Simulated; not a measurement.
# Dielectric function and optical constants of Ga2O3, part 2 of 2

Wanted: where Ga2O3 starts to absorb, how strongly, and its refractive index.

DFT, PBE, plane-wave PAW, default files, scalar-relativistic, independent-particle optical response without local fields.

So far. Step 2 (Ground state and bands): There is a gap, 2.44 eV on the path, so no carriers' term is needed. The cell is left with a pressure of 9.6 GPa and forces up to 0.22 eV/Å, as it stands unrelaxed at this level.

**3. Spectrum (continued)**

Table of Re ε by photon energy:

```tsv
photon energy (eV)	E ∥ x	E ∥ y	E ∥ z
0.0	4.09	4.17	4.16
0.5	4.10	4.18	4.18
1.0	4.15	4.22	4.23
1.5	4.23	4.28	4.32
2.0	4.38	4.39	4.50
2.5	4.72	4.57	5.01
3.0	4.95	4.91	4.81
3.5	4.71	5.34	4.69
4.0	4.66	5.18	4.76
4.5	4.60	5.03	4.82
5.0	4.57	4.97	4.75
5.5	4.65	4.94	4.84
6.0	4.74	5.02	5.17
6.5	4.69	4.6	5.32
7.0	4.60	5.07	5.39
7.5	3.93	5.05	3.25
8.0	4.08	4.74	2.75
8.5	3.92	5.52	3.33
9.0	3.31	4.51	3.51
9.5	2.77	3.38	2.34
10.0	2.42	3.02	1.94
10.5	2.01	1.000	1.64
11.0	1.60	0.252	1.84
11.5	1.78	1.37	1.79
12.0	1.91	1.66	1.86
```

Values under 1 per cm are given as 1. The absorption coefficient by photon energy:

```tsv
photon energy (eV)	E ∥ x (1/cm)	E ∥ y (1/cm)	E ∥ z (1/cm)
0.0	1	1	1
0.5	1	1	1
1.0	1	1	1
1.5	1	1	1
2.0	1	1	1
2.5	1750	18.1	12588
3.0	48569	2615	50770
3.5	78052	43767	69666
4.0	1.0e5	92087	89634
4.5	1.3e5	1.3e5	1.2e5
5.0	1.6e5	1.7e5	1.6e5
5.5	2.0e5	2.1e5	1.9e5
6.0	2.4e5	2.6e5	2.2e5
6.5	3.3e5	3.3e5	3.3e5
7.0	4.4e5	3.4e5	5.0e5
7.5	5.2e5	4.4e5	8.5e5
8.0	5.3e5	5.3e5	6.6e5
8.5	6.8e5	7.1e5	7.1e5
9.0	8.7e5	8.2e5	7.2e5
9.5	9.7e5	1.2e6	1.1e6
10.0	9.8e5	1.2e6	1.1e6
10.5	1.1e6	1.8e6	1.0e6
11.0	1.1e6	1.5e6	9.8e5
11.5	1.1e6	1.2e6	1.0e6
12.0	1.1e6	1.3e6	1.1e6
```

The loss function −Im 1/ε at q → 0 has structure finer than the step of the table below, so its rows give means over 0.5 eV, whole bins alone (the curve runs from 0 to 12 eV). Peaks (eV: height): E ∥ x 11.30: 0.265; E ∥ y 11.25: 0.290; E ∥ z 7.90: 0.187, 11.40: 0.266.

Loss function −Im 1/ε at q → 0 against energy loss; means over each step:

```tsv
energy loss (eV)	E ∥ x	E ∥ y	E ∥ z
2.0	0	0	8.7e-7
2.5	0.00254	4.3e-5	0.00990
3.0	0.0271	0.00255	0.0306
3.5	0.0412	0.0193	0.0373
4.0	0.0477	0.0372	0.0411
4.5	0.0548	0.0475	0.0475
5.0	0.0600	0.0550	0.0566
5.5	0.0650	0.0610	0.0585
6.0	0.0690	0.0681	0.0592
6.5	0.0824	0.0805	0.0691
7.0	0.0977	0.0736	0.0825
7.5	0.120	0.0852	0.140
8.0	0.116	0.0926	0.177
8.5	0.126	0.0927	0.153
9.0	0.148	0.115	0.145
9.5	0.175	0.130	0.175
10.0	0.191	0.144	0.215
10.5	0.205	0.163	0.249
11.0	0.241	0.260	0.250
11.5	0.254	0.265	0.255
```

The refractive index n and extinction k by photon energy:

```tsv
photon energy (eV)	n, E ∥ x	k, E ∥ x	n, E ∥ y	k, E ∥ y
0.0	2.02	0	2.04	0
0.5	2.03	0	2.04	0
1.0	2.04	0	2.05	0
1.5	2.06	0	2.07	0
2.0	2.09	0	2.10	0
2.5	2.17	0.00690	2.14	7.2e-5
3.0	2.23	0.160	2.22	0.00860
3.5	2.18	0.220	2.31	0.123
4.0	2.17	0.251	2.29	0.227
4.5	2.16	0.287	2.26	0.284
5.0	2.16	0.318	2.25	0.328
5.5	2.18	0.357	2.25	0.372
6.0	2.21	0.389	2.28	0.424
6.5	2.22	0.506	2.20	0.496
7.0	2.23	0.621	2.30	0.478
7.5	2.10	0.689	2.32	0.581
8.0	2.12	0.650	2.27	0.654
8.5	2.13	0.791	2.49	0.823
9.0	2.05	0.951	2.30	0.895
9.5	1.94	1.00	2.21	1.22
10.0	1.83	0.970	2.11	1.20
10.5	1.75	1.03	1.93	1.65
11.0	1.62	1.02	1.41	1.31
11.5	1.61	0.905	1.57	1.04
12.0	1.65	0.911	1.70	1.10
```

From ε follow the optical constants at some laser and lamp lines:

```tsv
wavelength (nm)	n x	k x	R (%) x	1/α x	n y	k y	R (%) y	1/α y
1064	2.04	0.000	11.7	over 1 mm	2.06	0.000	12.0	over 1 mm
800	2.06	0.000	12.0	over 1 mm	2.07	0.000	12.2	over 1 mm
532	2.14	0.000	13.1	148 µm	2.12	0.000	12.9	over 1 mm
450	2.25	0.070	14.9	513 nm	2.17	0.001	13.6	33 µm
308	2.17	0.253	14.2	97 nm	2.28	0.231	15.7	106 nm
248	2.16	0.318	14.4	62 nm	2.25	0.328	15.7	60 nm
193	2.23	0.501	16.5	31 nm	2.22	0.508	16.4	30 nm
```

Rows near the edge hang on the gap, which this functional as a rule makes too small, and phonon-assisted absorption is left out.

A film 1 µm thick would pass 73 % of daylight and look yellow in transmission (x = 0.372, y = 0.418). A larger true gap would move the edge to shorter wavelengths and change the colour.

The f-sum over the summed bands holds 30.3 of the cell's 88 electrons outside the frozen cores, 52 of which lie in bands more than 12 eV below the Fermi level, whose transitions come at higher energies. Up to 12 eV the strength has a mean oscillator energy of 8.0 eV, and these transitions give 62 % of ε∞ − 1 along x; the rest comes from higher ones.

**4. Results**

| Quantity | Value |
| --- | --- |
| gap on the path | 2.44 eV |
| least direct gap on the path | 2.46 eV |
| electronic dielectric constant ε∞, mean over x, y and z (by symmetry where fewer were run) (independent particles) | 4.14 |
| absorption onset, first axis (α over 10⁴ cm⁻¹, or the direct gap if that lies higher) | 2.68 eV |
| main peak of Im epsilon, first axis | 9.53 eV |
| photocurrent from vertical transitions in a film 500 nm thick on a perfect mirror (two passes), AM1.5G, no front reflection, all carriers collected | 3.92 mA/cm² |

In words: At this level (PBE, independent particles) Ga2O3 has a mean ε∞ = 4.14 and n = 2.03 at 1550 nm (E ∥ x); absorption sets in near 2.7 eV, and Im ε peaks at 9.5 eV (E ∥ x). The gap on the path, 2.44 eV, is indirect by a hair: the least direct gap lies 12 meV higher. The absorption coefficient passes 10⁴ cm⁻¹ at 2.68 eV, inside the visible range. Distinct maxima of Im ε, read by a parabola through the highest points, lie at 7.29 eV (3.0), 9.53 eV (3.9) and 10.37 eV (3.8) for E ∥ x. The static values by axis are 4.09 (x), 4.17 (y), 4.16 (z). The f-sum over the summed bands holds 30.3 of the cell's 88 electrons outside the frozen cores, 52 of which lie in bands more than 12 eV below the Fermi level, whose transitions come at higher energies. Up to 12 eV the strength has a mean oscillator energy of 8.0 eV, and these transitions give 62 % of ε∞ − 1 along x; the rest comes from higher ones. A film 1 µm thick would pass 73 % of daylight and look yellow in transmission (x = 0.372, y = 0.418). A larger true gap would move the edge to shorter wavelengths and change the colour. Excitons and phonon-assisted transitions are missing, and so are local fields; PBE gaps are as a rule too small, which pulls the onset down and ε∞ up. In the base run ε includes the program's bounded estimate of what the bands above those summed add. Besides steps told in other documents, this task had 2 steps that ran out of time; those not told in a step above aren't shown.

Wall times in the study that this comes from, which may hold more runs than are used here (PBE, Ga2O3, 10 atoms, k-mesh 8×8×4, cutoff 420 eV), all on 4 threads of Arm Neoverse V1, shared host:

| run | dense mesh | wall time |
| --- | --- | --- |
| SCF and bands | – | 13 s |
| SCF and optical response | 8×8×6 | 2.9 min |

[Logs are printed without paths, hosts, clocks, repeated set-up lines and the standing remarks that a program may print on its own settings, such as how far it seeks lower states.]

[Hosts, paths, dates, database ids (printed as entryN), source tags and the programs' standing remarks are cut or masked in the printed files.]
